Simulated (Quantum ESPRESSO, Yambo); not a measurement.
# Excitons of MoSe2 (P6_3/mmc): kernels and approximations, part 3 of 3

Wanted: excitons and ε₂ of MoSe2 (P6_3/mmc), with cost.

Quantum ESPRESSO 7.5 and Yambo 5.3.0; PBE and many-body steps on it, plane waves. Known limits of the many-body steps: not at the basis limit; no spin-orbit coupling; coarse k mesh; bindings not settled in the k mesh.

So far. Step 11 (Finite momentum (q 3)): The lowest state lies at 1.601 eV.

The database entry behind the starting cell has ideal inner coordinates that were not refined, so it need not match the best structure at ambient conditions.

**12. RPA with local fields (no direct term)**

Level of this step: Bethe-Salpeter equation on PBE with a scissors shift, plane waves, norm-conserving pseudopotentials (Yambo).

File bse10.in:

```
optics
bss
bse
em1s
dipoles
rim_cut
RandQpts= 1000000
RandGvec= 1 RL
Chimod= "HARTREE"
BSKmod= "HARTREE"
BSEmod= "resonant"
BSSmod= "h"
BSENGexx= 30 Ry
BSENGBlk= 6 Ry
% BSEQptR
 1 | 1 |
%
% BSEBands
 51 | 70 |
%
% BEnRange
 0 | 7 | eV
%
% BDmRange
 0.1 | 0.1 | eV
%
BEnSteps= 141
% BLongDir
 1 | 0 | 0 |
%
% BndsRnXs
 1 | 121 |
%
NGsBlkXs= 6 Ry
% LongDrXs
 1 | 1 | 1 |
%
% KfnQP_E
 0.441 | 1.0 | 1.0 |
%
BSHayTrs= -0.02
```

Run with:

```sh
$ OMP_NUM_THREADS=1 mpirun -n 8 yambo -F bse10.in -J bse10,bse3_W -C bse10 > bse10.log
```

Log:

```text
 Yambo, version 5.3.0

 [02] CORE Variables Setup
 =========================

  [... cell, symmetries and grids as in the set-up ...]

  [02.05] Energies & Occupations
  ==============================

  [X] === General ===
  [X] Electronic Temperature                        :  0.000000  0.000000 [eV K]
  [X] Bosonic    Temperature                        :  0.000000  0.000000 [eV K]
  [X] Finite Temperature mode                       : no
  [X] El. density                                   :  0.10267E+25 [cm-3]
[...]
[08.02] BSE solver(s) @q1
  =========================

  [08.03] Haydock Solver in the optics basis @q1 using the hermitian scheme
  =========================================================================

  Accuracy (requested)      : -0.020000 [o/o]

  [WARNING] [EPS_extend] Possible inaccuracy in the EPS prolungation

  [WARNING] [EPS_extend] Possible inaccuracy in the EPS prolungation

  [WARNING] [EPS_extend] Possible inaccuracy in the EPS prolungation

[...]
[WARNING] [EPS_extend] Possible inaccuracy in the EPS prolungation

  [WARNING] [EPS_extend] Possible inaccuracy in the EPS prolungation
  Iterations                :   98

 [11] Game Over & Game summary
```

Numbers from this step:

| Property | Result |
| --- | --- |
| transitions in the window | 3456 |
| direct gap of the transition levels | 1.883 eV |

The ε₂ has structure finer than the step of the table below, so its rows give means over 0.2 eV, whole bins alone (the curve runs from 0 to 7 eV). Peaks (eV: height): BSE 2.45: 13.6, 3.50: 31.6, 4.35: 24.1, 5.35: 17.0; no electron-hole interaction 2.40: 19.0, 3.20: 33.6, 3.45: 32.7, 4.35: 23.9, 5.30: 18.4.

Field along x; broadening 0.1 eV; transition window only. Limits: finite bands, cutoff and mesh; no spin-orbit coupling; coarse k mesh. The ε₂ by photon energy; means over each step:

```tsv
photon energy (eV)	BSE	no electron-hole interaction
0.2	0.200	0.230
0.4	0.232	0.269
0.6	0.274	0.322
0.8	0.331	0.395
1.0	0.413	0.504
1.2	0.544	0.684
1.4	0.791	1.04
1.6	1.45	2.06
1.8	4.71	7.12
2.0	6.96	9.74
2.2	6.82	9.91
2.4	11.7	16.3
2.6	9.65	10.3
2.8	8.02	10.3
3.0	12.5	18.9
3.2	24.3	31.0
3.4	29.8	29.7
3.6	29.1	22.6
3.8	18.9	12.0
4.0	16.7	12.8
4.2	18.9	17.6
4.4	21.1	21.1
4.6	11.2	11.2
4.8	10.3	11.7
5.0	11.2	13.2
5.2	14.5	16.2
5.4	15.8	16.2
5.6	14.0	13.0
5.8	10.5	9.12
6.0	7.34	7.44
6.2	6.65	6.74
6.4	5.65	4.57
6.6	6.25	5.07
6.8	7.02	4.16
```

**13. Negative scissors**

File bse11.in:

```
optics
bss
bse
em1s
dipoles
rim_cut
RandQpts= 1000000
RandGvec= 1 RL
Chimod= "HARTREE"
BSKmod= "SEX"
BSEmod= "resonant"
BSSmod= "d"
BSENGexx= 30 Ry
BSENGBlk= 6 Ry
% BSEQptR
 1 | 1 |
%
% BSEBands
 58 | 68 |
%
% BEnRange
 0 | 5 | eV
%
% BDmRange
 0.1 | 0.1 | eV
%
BEnSteps= 101
% BLongDir
 1 | 0 | 0 |
%
% BndsRnXs
 1 | 121 |
%
NGsBlkXs= 6 Ry
% LongDrXs
 1 | 1 | 1 |
%
% KfnQP_E
 -3.0 | 1.0 | 1.0 |
%
WRbsWF
```

Run with:

```sh
$ OMP_NUM_THREADS=1 mpirun -n 8 yambo -F bse11.in -J bse11,bse3_W -C bse11 > bse11.log
```

Log:

```text
 Yambo, version 5.3.0

 [02] CORE Variables Setup
 =========================

  [... cell, symmetries and grids as in the set-up ...]

  [02.05] Energies & Occupations
  ==============================

  [X] === General ===
  [X] Electronic Temperature                        :  0.000000  0.000000 [eV K]
  [X] Bosonic    Temperature                        :  0.000000  0.000000 [eV K]
  [X] Finite Temperature mode                       : no
  [X] El. density                                   :  0.10267E+25 [cm-3]
  [X] Fermi Level                                   :  13.56666 [eV]

  [X] === Gaps and Widths ===
  [X] Conduction Band Min                           :  0.843367 [eV]
  [X] Valence Band Max                              :  0.000000 [eV]
  [X] Filled Bands                                  :   62
  [X] Empty Bands                                   :   63  189
  [X] Direct Gap                                    :  1.441689 [eV]
  [X] Direct Gap localized at k                     :   7
  [X] Indirect Gap                                  :  0.843367 [eV]
  [X] Indirect Gap between kpts                     :   1   5
  [X] Last valence band width                       :  1.264848 [eV]
  [X] 1st conduction band width                     :  1.650039 [eV]

 [03] Transferred momenta grid and indexing
 ==========================================

 IBZ Q-points                                      :   7
 BZ  Q-points                                      :   36

 K/Q-points units:
 rlu = crystal or reduced units; cc = cartesian coordinates; iku = interal k-units

 Q [1]          [rlu]:  0.000000  0.000000  0.000000
 Q [2]          [rlu]: -0.41951E-17  0.16667       0.0000
 Q [3]          [rlu]: -0.83903E-17  0.33333       0.0000
[...]
[K+QP] === Metallic Characters ===
  [K+QP] N of el / N of met el                      :  124.0000    7.4524
  [K+QP] Average metallic occ.                      :  0.232887

  [WARNING] [K+QP] Metallic system

  Eqp @ K [1]
  -206.8939 -206.8939 -206.8939 -206.8939 -146.3926 -146.3926 -146.3926 -146.3926
  -146.3925 -146.3925 -146.3925 -146.3925 -146.3444 -146.3444 -146.3444 -146.3444
  -59.95745 -59.95745 -46.58591 -46.58591 -46.58587 -46.58587 -46.58557 -46.58557
[...]
[... 4 further rows ...]
[...]
Eqp @ K [2]
[...]
[... 4 further rows ...]
[...]
Eqp @ K [3]
[...]
[... 4 further rows ...]
[...]
Eqp @ K [4]
[...]
[... 4 further rows ...]
[...]
Eqp @ K [5]
[...]
[... 4 further rows ...]
[...]
Eqp @ K [6]
[...]
[... 4 further rows ...]
[...]
Eqp @ K [7]
[...]
[... 4 further rows ...]
   24.71824  24.71824  25.32382  25.36798  25.36798  25.93917  25.93917  26.81145
   26.91792  27.06746  28.01631  28.01631  28.63929  28.63929  29.00516  30.24024

 [06] Dipoles
 ============

  [06.01] Setup: observables and procedures
  =========================================

  [WARNING] [x,Vnl] slows the Dipoles computation. To neglect it rename the ns.kb_pp file

  [WARNING] [r,Vnl^pseudo] included in position and velocity dipoles.

  [WARNING] In case H contains other non local terms, these are neglected

 [07] Static Dielectric Matrix
 =============================

    [08.01.05.02] Main kernel loop
    ==============================

    [08.01.05.03] Wave-Function Phases
    ==================================

    [BSE] WF phases found       :  73.16017 [o/o]

   [08.01.06] BSE solver(s) @q1
   ============================

   [SLK-Digonalization]  Pools        :  2
   [SLK-Digonalization]  BLACS grid   :  2  2

   [08.01.07] Diago Solver @q1
   ===========================

 [11] Game Over & Game summary
```

The run ended normally, though the input holds a fault or crude settings.

The fault put into this input: negative scissors.

**14. Empty states on the mesh, 6×6×2 mesh, 94 bands**

This step: Quantum ESPRESSO 7.5; DFT, PBE, plane waves, norm-conserving pseudopotentials.

File pw.in:

```
&control
  calculation = 'nscf'
  prefix = 'x'
  outdir = 'o'
  pseudo_dir = 'pseudo'
/
&system
  ibrav = 0
  nat = 6
  ntyp = 2
  ecutwfc = 104.0
  nbnd = 94
  force_symmorphic = .true.
/
&electrons
  conv_thr = 1e-9
  electron_maxstep = 80
  diago_full_acc = .true.
  diago_thr_init = 5e-6
/
ATOMIC_SPECIES
  Mo 95.95 Mo.upf
  Se 78.971 Se.upf
CELL_PARAMETERS angstrom
  3.2880000000 0.0000000000 0.0000000000
  -1.6440000000 2.8474915276 0.0000000000
  0.0000000000 0.0000000000 12.9000000000
ATOMIC_POSITIONS crystal
  Mo 0.3333333333 0.6666666667 0.2500000000
  Mo 0.6666666667 0.3333333333 0.7500000000
  Se 0.3333333333 0.6666666667 0.6202353616
  Se 0.6666666667 0.3333333333 0.1202353616
  Se 0.3333333333 0.6666666667 0.8797646383
  Se 0.6666666667 0.3333333333 0.3797646384
K_POINTS automatic
  6 6 2 0 0 0
```

Run with:

```sh
$ OMP_NUM_THREADS=1 mpirun -n 8 pw.x -nk 4 -in pw.in > pw.out
```

Log:

```text
[banner, memory and clock lines left out]
Program PWSCF v.7.5 starts

     Atomic positions and unit cell read from directory:
     o/x.save/

     Message from routine setup:
     using ibrav=0 with symmetry is DISCOURAGED, use correct ibrav instead

     bravais-lattice index     =            0
     lattice parameter (alat)  =       6.2134  a.u.
     unit-cell volume          =     815.0431 (a.u.)^3
     number of atoms/cell      =            6
     number of atomic types    =            2
     number of electrons       =       124.00
[...]
k = 0.0000 0.1925 0.0000 ( 14561 PWs)   bands (ev):

  -194.5484-194.5484-194.5484-194.5484-134.0470-134.0470-134.0470-134.0470
  -134.0470-134.0470-134.0470-134.0470-133.9988-133.9988-133.9988-133.9988
[...]
22.1905  22.5576  22.8742  22.9503  23.2317  23.8897  24.2808  24.5828
    24.8975  25.2300  25.7581  26.0316  26.2142  27.0678  27.2022  27.2778
    27.5568  27.6833  29.1479  29.2856  29.7237  30.1917

          k = 0.0000 0.1925-0.1274 ( 14566 PWs)   bands (ev):

     [... further k-points ...]

     highest occupied, lowest unoccupied level (ev):    13.5667   14.4100

     XML data file, pseudopotentials, collected wavefunctions
```

Elapsed: 19 s, on 8 MPI ranks; peak memory 0.95 GiB.

Numbers from this step:

| Item | Value |
| --- | --- |
| gap | 0.8434 eV |
| k of the valence top | 0, 0, 0 |
| k of the conduction bottom | 0.1667, 0.1667, 0 |
| least direct gap | 1.442 eV |
| k points computed | 14 |
| lowest point of the top converged band, above the valence top | 15.90 eV |

On this mesh the gap is 0.843 eV.

**15. Conversion and set-up**

This step: Yambo 5.3.0; conversion and set-up on PBE, plane waves, norm-conserving pseudopotentials.

Run with:

```sh
$ (cd o/x.save; p2y > p2y.log; mv SAVE ../..); yambo > setup.log
```

Log:

```text
 Yambo, version 5.3.0

 [02] CORE Variables Setup
 =========================

  [02.01] Unit cells
  ==================

  Cell kind             :  HCP
  Atoms in the cell     :  Mo  Se
  number of Mo atoms    :  2
  number of Se atoms    :   4

  List of atomic masses
  Mass of Mo    :  95.95000
  Mass of Se    :  78.97100

  List of atomic coordinates    : [cc]
  Mo1       : -0.31067E-09   3.5873       6.0944      order 1
  Mo2       :   3.10671   1.79366  18.28310  order 2
  Se1       : -0.31067E-09   3.5873       15.120      order 3
[...]
Q [ 1]         [rlu]:  0.000000  0.000000  0.000000
 Q [ 2]         [rlu]:  0.000000  0.000000 -0.500000
 Q [ 3]         [rlu]: -0.41951E-17  0.16667       0.0000
[...]
Q [ 8]         [rlu]:  0.12585E-16 -0.50000     -0.50000
 Q [ 9]         [rlu]:  0.166667  0.166667  0.000000
 Q [10]         [rlu]:  0.166667  0.166667 -0.500000
 Q [11]         [rlu]:  0.166667  0.333333  0.000000
 Q [12]         [rlu]:  0.166667  0.333333 -0.500000
 Q [13]         [rlu]:  0.333333  0.333333  0.000000
 Q [14]         [rlu]:  0.333333  0.333333 -0.500000

  [03.01] X indexes
  =================

   [03.01.01] Sigma indexes
   ========================

 [06] Game Over & Game summary
```

**16. k mesh (6×6×2)**

This step: Bethe-Salpeter equation on PBE with a scissors shift, plane waves, norm-conserving pseudopotentials.

File bse13.in:

```
optics
bss
bse
em1s
dipoles
rim_cut
RandQpts= 1000000
RandGvec= 1 RL
Chimod= "HARTREE"
BSKmod= "SEX"
BSEmod= "resonant"
BSSmod= "d"
BSENGexx= 30 Ry
BSENGBlk= 4 Ry
% BSEQptR
 1 | 1 |
%
% BSEBands
 51 | 70 |
%
% BEnRange
 0 | 6 | eV
%
% BDmRange
 0.1 | 0.1 | eV
%
BEnSteps= 121
% BLongDir
 1 | 0 | 0 |
%
% BndsRnXs
 1 | 94 |
%
NGsBlkXs= 4 Ry
% LongDrXs
 1 | 1 | 1 |
%
% KfnQP_E
 0.441 | 1.0 | 1.0 |
%
WRbsWF
```

Run with:

```sh
$ OMP_NUM_THREADS=1 mpirun -n 8 yambo -F bse13.in -J bse13 -C bse13 > bse13.log
```

Log:

```text
 Yambo, version 5.3.0

 [02] CORE Variables Setup
 =========================

  [... cell, symmetries and grids as in the set-up ...]

  [02.05] Energies & Occupations
  ==============================

  [X] === General ===
  [X] Electronic Temperature                        :  0.000000  0.000000 [eV K]
  [X] Bosonic    Temperature                        :  0.000000  0.000000 [eV K]
  [X] Finite Temperature mode                       : no
  [X] El. density                                   :  0.10267E+25 [cm-3]
[...]
==========================================================

   [BSE] Exchange components :  2323
   [BSE] Correlation components :    99   889

    [08.01.05.01] Screened interaction header I/O
    =============================================

    [08.01.05.02] Main kernel loop
    ==============================

    [08.01.05.03] Wave-Function Phases
    ==================================

    [BSE] WF phases found       :  67.02381 [o/o]

   [08.01.06] BSE solver(s) @q1
   ============================

   [SLK-Digonalization]  Pools        :  2
   [SLK-Digonalization]  BLACS grid   :  2  2

   [08.01.07] Diago Solver @q1
   ===========================

 [11] Game Over & Game summary
```

This step gave:

```
transitions in the window                                      : 6912
direct gap of the transition levels                            : 1.883 eV
lowest state                                                   : 1.724 eV
first strong exciton (over a fiftieth of the strongest listed) : 1.724 eV
binding of the lowest state below the direct gap               : 0.1587 eV
Coulomb term of one mesh cell                                  : 0.1432 eV
```

The binding is 1.1 times the screened Coulomb term of one mesh cell (0.14 eV), so it is not shown settled.

The lowest state lies at 1.724 eV, 0.159 eV under the direct gap.

The ε₂ has structure finer than the step of the table below, so its rows give means over 0.2 eV, whole bins alone (the curve runs from 0 to 6 eV). Peaks (eV: height): BSE 1.75: 13.3, 2.95: 37.6, 4.05: 25.5, 4.95: 14.4; no electron-hole interaction 2.00: 12.2, 2.70: 21.3, 3.45: 32.4, 4.20: 21.7, 5.25: 18.5.

Field along x; broadening 0.1 eV; transition window only. Limits: finite bands, cutoff and mesh; no spin-orbit coupling; exciton not shown settled in the k mesh. Table of ε₂ by photon energy; means over each step:

```tsv
photon energy (eV)	BSE	no electron-hole interaction
0.2	0.283	0.226
0.4	0.337	0.264
0.6	0.413	0.314
0.8	0.523	0.383
1.0	0.702	0.484
1.2	1.04	0.648
1.4	1.95	0.957
1.6	6.65	1.77
1.8	10.9	5.56
2.0	6.66	11.1
2.2	12.7	7.83
2.4	15.3	10.8
2.6	20.5	14.3
2.8	24.9	18.1
3.0	36.0	19.1
3.2	34.8	27.3
3.4	21.9	30.9
3.6	14.3	20.7
3.8	12.4	13.4
4.0	21.4	12.0
4.2	16.5	20.1
4.4	9.69	19.0
4.6	9.83	12.4
4.8	12.6	11.7
5.0	14.2	12.8
5.2	10.4	17.3
5.4	8.32	14.4
5.6	6.34	10.8
5.8	5.86	7.84
```

**17. The runs together**

```tsv
run	mesh	transitions	broadening (eV)	direct gap (eV)	lowest state (eV)	binding (eV)	mesh cell's term (eV)	tallest peak (eV)	height
excitons	6×6×1	3456	0.1	1.883	1.730	0.152	0.174	3.00	41.0
levels from G0W0	6×6×1	2592	0.1	1.882	1.732	0.151	0.174	3.45	30.3
triplet (no exchange term)	6×6×1	2592	0.1	1.883	1.700	0.182	0.174	-	-
field along z	6×6×1	3456	0.1	1.883	-	-	-	2.45	16.0
beyond Tamm-Dancoff	6×6×1	1944	0.1	1.883	1.729	0.154	0.174	3.00	36.7
finite momentum (q 2)	6×6×1	1944	0.1	-	1.772	-	-	4.45	13.7
finite momentum (q 3)	6×6×1	1944	0.1	-	1.601	-	-	3.55	4.17
RPA with local fields (no direct term)	6×6×1	3456	0.1	1.883	-	-	-	3.50	31.6
k mesh (6×6×2)	6×6×2	6912	0.1	1.883	1.724	0.159	0.143	2.95	37.6
```

**18. What came out**

```json
{
  "excitons": "lowest state 1.730 eV (not settled in the k mesh)",
  "levels from G0W0": "lowest state 1.732 eV (not settled in the k mesh)",
  "triplet (no exchange term)": "lowest state 1.700 eV (not settled in the k mesh)",
  "field along z": "tallest peak 2.5 eV",
  "beyond Tamm-Dancoff": "lowest state 1.729 eV (not settled in the k mesh)",
  "finite momentum (q 2)": "lowest state 1.772 eV (not settled in the k mesh)",
  "finite momentum (q 3)": "lowest state 1.601 eV (not settled in the k mesh)",
  "RPA with local fields (no direct term)": "tallest peak 3.5 eV",
  "k mesh (6×6×2)": "lowest state 1.724 eV (not settled in the k mesh)"
}
```

**Reading.** On the 6×6×1 mesh the lowest exciton lies at 1.730 eV, 0.152 eV below the direct gap; one cell of the mesh carries a screened Coulomb term of 0.17 eV by a cubic estimate, rough for this lattice, so this binding is not shown settled. Levels from G0W0, against «excitons (6×6×1)»: the lowest state stays within 0.01 eV (keys changed: BSEBands, BEnRange, BEnSteps, KfnQP_E and the band window). Triplet (no exchange term), against «excitons (6×6×1)»: the lowest state moves by −0.030 eV (keys changed: BSEBands, BSENGexx, BEnRange, BEnSteps and the band window). Triplets are dark. Field along z, against «excitons (6×6×1)»: the tallest peak goes from 3.00 eV to 2.45 eV (keys changed: BSSmod, BLongDir and BSHayTrs). Beyond Tamm-Dancoff, against «excitons (6×6×1)»: the lowest state stays within 0.01 eV (keys changed: BSEBands, BSEmod, BEnRange, BEnSteps and the band window). Finite momentum (q 2), against «excitons (6×6×1)»: the lowest state moves by +0.042 eV (keys changed: BSEBands, BSEQptR, BEnRange, BEnSteps and the band window). Finite momentum (q 3), against «excitons (6×6×1)»: the lowest state moves by −0.129 eV (keys changed: BSEBands, BSEQptR, BEnRange, BEnSteps and the band window). RPA with local fields (no direct term), against «excitons (6×6×1)»: the tallest peak goes from 3.00 eV to 3.50 eV (keys changed: BSKmod, BSSmod and BSHayTrs). k mesh (6×6×2), against «excitons (6×6×1)»: the lowest state moves by −0.006 eV (keys changed: BndsRnXs, NGsBlkXs, BSENGBlk, BEnRange, BEnSteps and the mesh). A rigid shift treats all transitions alike. In the G0W0 table the openings from the upper filled bands to the empty bands at the same k run from +0.23 to +0.96 eV (median +0.62), where the shift is +0.44 eV, so peaks stand off by such differences. Lines within a few meV of each other can be one level split by numerical noise, or distinct levels. Screening is static and electronic alone, and only transitions inside the band window count. The 6×6×1 mesh is coarse for this cell, which bears on the long-range parts of exchange and screening. The many-body steps are scalar-relativistic: spin-orbit coupling is not in them.

[Paths, hosts, dates, memory and timing lines, banners, echoed tables and standing remarks are left out of the program output.]

[Logs are printed without paths, hosts, clocks, repeated set-up lines and the standing remarks that a program may print on its own settings, such as how far it seeks lower states.]

[Runs of the session that timed out or met a known fault of the program may be left out.]

[Hosts, paths, dates, database ids (printed as entryN), source tags and the programs' standing remarks are cut or masked in the printed files.]
